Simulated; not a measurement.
# Calculated records

```json
{"subject": "EuNi5As3: which magnetic order is lowest", "lattice_ang": [[1.8568, -6.05, 0.0], [1.8568, 6.05, 0.0], [0.0, 0.0, 11.7534]], "atoms": [["Eu", 0.6633, 0.3367, 0.75], ["Eu", 0.3367, 0.6633, 0.25], ["Ni", 0.6935, 0.3065, 0.4335], ["Ni", 0.3065, 0.6935, 0.9335], ["Ni", 0.5, 0.5, 0.5], ["Ni", 0.5, 0.5, 0.0], ["Ni", 0.049, 0.951, 0.1445], ["Ni", 0.951, 0.049, 0.8555], ["Ni", 0.951, 0.049, 0.6445], ["Ni", 0.6935, 0.3065, 0.0665], ["Ni", 0.3065, 0.6935, 0.5665], ["Ni", 0.049, 0.951, 0.3555], ["As", 0.1211, 0.8789, 0.9572], ["As", 0.615, 0.385, 0.25], ["As", 0.1211, 0.8789, 0.5428], ["As", 0.8789, 0.1211, 0.4572], ["As", 0.385, 0.615, 0.75], ["As", 0.8789, 0.1211, 0.0428]], "method": "PBEsol with U = 6 eV on Eu f; plane-wave spin-polarised DFT, collinear, default PAW files, self-consistent single point (and 2 further levels or steps)", "program": "unnamed code", "settings_of_one_run": "cutoff 420 eV, 10×10×4 k-mesh, Fermi-Dirac occupations, smearing width 0.1 eV, search for lower states off, start orbitals atoms, PAW set soft 2", "cost": "6 runs, 18 min in all on 1 × NVIDIA GB200 with 32 threads of Arm Neoverse V2, shared host (the runs of this entry)", "notes": "The program’s warnings: filled band counts differ across k points. Functional: PBEsol with U = 6 eV on Eu f. The cell is a computed entry of a database, at its computed volume; whether it is the phase that this substance takes at low temperature was not checked, so the results belong to this structure alone. The program’s own search for lower states was off in the run that this rests on. The 4f shell is half filled, so it carries no orbital moment to first order.", "results": {"lowest_state_found": "antiferromagnetic (initial antiferro +−+−++−+−−−+)", "largest_site_moment_in_that_state": "6.88 μB", "net_moment_a_cell_in_that_state": "0 μB", "next_state": "ferromagnetic, 0.411 meV a magnetic atom higher"}}
```

```json
{"subject": "Collinear magnetic orders of VTeO4", "lattice_ang": [[4.379, 0.0, 0.0], [0.0, 13.502, 0.0], [-0.1635, 0.0, 5.4435]], "atoms": [["V", 0.68, 0.1604, 0.661], ["V", 0.32, 0.6604, 0.839], ["V", 0.32, 0.8396, 0.339], ["V", 0.68, 0.3396, 0.161], ["Te", 0.0411, 0.3909, 0.6428], ["Te", 0.9589, 0.8909, 0.8572], ["Te", 0.9589, 0.6091, 0.3572], ["Te", 0.0411, 0.1091, 0.1428], ["O", 0.808, 0.223, 0.988], ["O", 0.192, 0.723, 0.512], ["O", 0.192, 0.777, 0.012], ["O", 0.808, 0.277, 0.488], ["O", 0.749, 0.08, 0.37], ["O", 0.251, 0.58, 0.13], ["O", 0.251, 0.92, 0.63], ["O", 0.749, 0.42, 0.87], ["O", 0.832, 0.048, 0.88], ["O", 0.168, 0.548, 0.62], ["O", 0.168, 0.952, 0.12], ["O", 0.832, 0.452, 0.38], ["O", 0.313, 0.167, 0.674], ["O", 0.687, 0.667, 0.826], ["O", 0.687, 0.833, 0.326], ["O", 0.313, 0.333, 0.174]], "method": "PBEsol with U = 3.2 eV on V d; plane-wave spin-polarised DFT, collinear, default PAW files, self-consistent single point (and 2 further levels or steps)", "program": "unnamed code", "settings_of_one_run": "cutoff 420 eV, 6×2×4 k-mesh, Fermi-Dirac occupations, smearing width 0.1 eV, start orbitals atoms, PAW set soft 2", "cost": "6 runs, 29 s in all on 1 × NVIDIA GB200 with 32 threads of Arm Neoverse V2, shared host (the runs of this entry)", "notes": "In doubt: couplings from runs with rigid moments are approximate, which bears on exchange couplings and what follows from them. The run is spin-polarised, with a total moment of 4.00 μB a cell. Functional: PBEsol with U = 3.2 eV on V d. The cell is a database entry; whether it is the phase that this substance takes at low temperature was not checked, so the results belong to this structure alone.", "results": {"lowest_state_found": "ferromagnetic (initial ferro ++++)", "largest_site_moment_in_that_state": "0.697 μB", "net_moment_a_cell_in_that_state": "4 μB", "next_state": "antiferromagnetic, 0.131 meV a magnetic atom higher"}}
```

```json
{"subject": "Gd4Co3: which magnetic order is lowest", "lattice_ang": [[4.0786, 0.0, 0.0], [-0.003, 11.327, 0.0], [-0.0042, -5.6632, 9.8111]], "atoms": [["Gd", 0.7492, 0.1359, 0.6199], ["Gd", 0.7496, 0.3793, 0.516], ["Gd", 0.7495, 0.4831, 0.8629], ["Gd", 0.2508, 0.8641, 0.3801], ["Gd", 0.2504, 0.6207, 0.484], ["Gd", 0.2505, 0.5169, 0.1371], ["Gd", 0.7502, 0.7589, 0.7759], ["Gd", 0.7506, 0.2236, 0.9813], ["Gd", 0.7508, 0.0169, 0.243], ["Gd", 0.2498, 0.2411, 0.2241], ["Gd", 0.2494, 0.7764, 0.0187], ["Gd", 0.2492, 0.9831, 0.757], ["Co", 0.7463, 0.4364, 0.2817], ["Co", 0.7471, 0.7185, 0.1553], ["Co", 0.7469, 0.8481, 0.564], ["Co", 0.2537, 0.5636, 0.7183], ["Co", 0.2529, 0.2815, 0.8447], ["Co", 0.2531, 0.1519, 0.436], ["Co", 0.7533, 0.6674, 0.3339], ["Co", 0.2467, 0.3326, 0.6661], ["Co", 0.5, 0.0, 0.0]], "method": "PBEsol with U = 6 eV on Gd f; plane-wave spin-polarised DFT, collinear, default PAW files, self-consistent single point (and 2 further levels or steps)", "program": "unnamed code", "settings_of_one_run": "cutoff 420 eV, 10×4×4 k-mesh, Fermi-Dirac occupations, smearing width 0.1 eV, search for lower states off, start orbitals atoms, PAW set soft 2", "cost": "6 runs, 9.3 min in all on 1 × NVIDIA GB200 with 32 threads of Arm Neoverse V2, shared host (the runs of this entry)", "notes": "In doubt: couplings from runs with rigid moments are approximate, which bears on exchange couplings and what follows from them. The run is spin-polarised, with a total moment of 84.68 μB a cell. The program’s warnings: filled band counts differ across k points and seeded moment not kept. Functional: PBEsol with U = 6 eV on Gd f. The cell is a computed entry of a database, at its computed volume; whether it is the phase that this substance takes at low temperature was not checked, so the results belong to this structure alone. The program’s own search for lower states was off in the run that this rests on. The 4f shell is half filled, so it carries no orbital moment to first order.", "results": {"lowest_state_found": "ferrimagnetic (initial ferro +++++++++++++++++++++)", "largest_site_moment_in_that_state": "7.20 μB", "net_moment_a_cell_in_that_state": "84.7 μB", "next_state": "ferrimagnetic, 16.4 meV a magnetic atom higher"}}
```

[Logs and program files are shortened in this print: banners, set-up blocks, solver, clock and traceback lines can be left out without a mark of their own.]

[Logs are printed without paths, hosts, clocks, repeated set-up lines and the standing remarks that a program may print on its own settings, such as how far it seeks lower states.]

[Hosts, paths, dates, database ids (printed as entryN), source tags and the programs' standing remarks are cut or masked in the printed files.]

[Where a cell is said to come from a database of computed structures, the database is the Materials Project.]
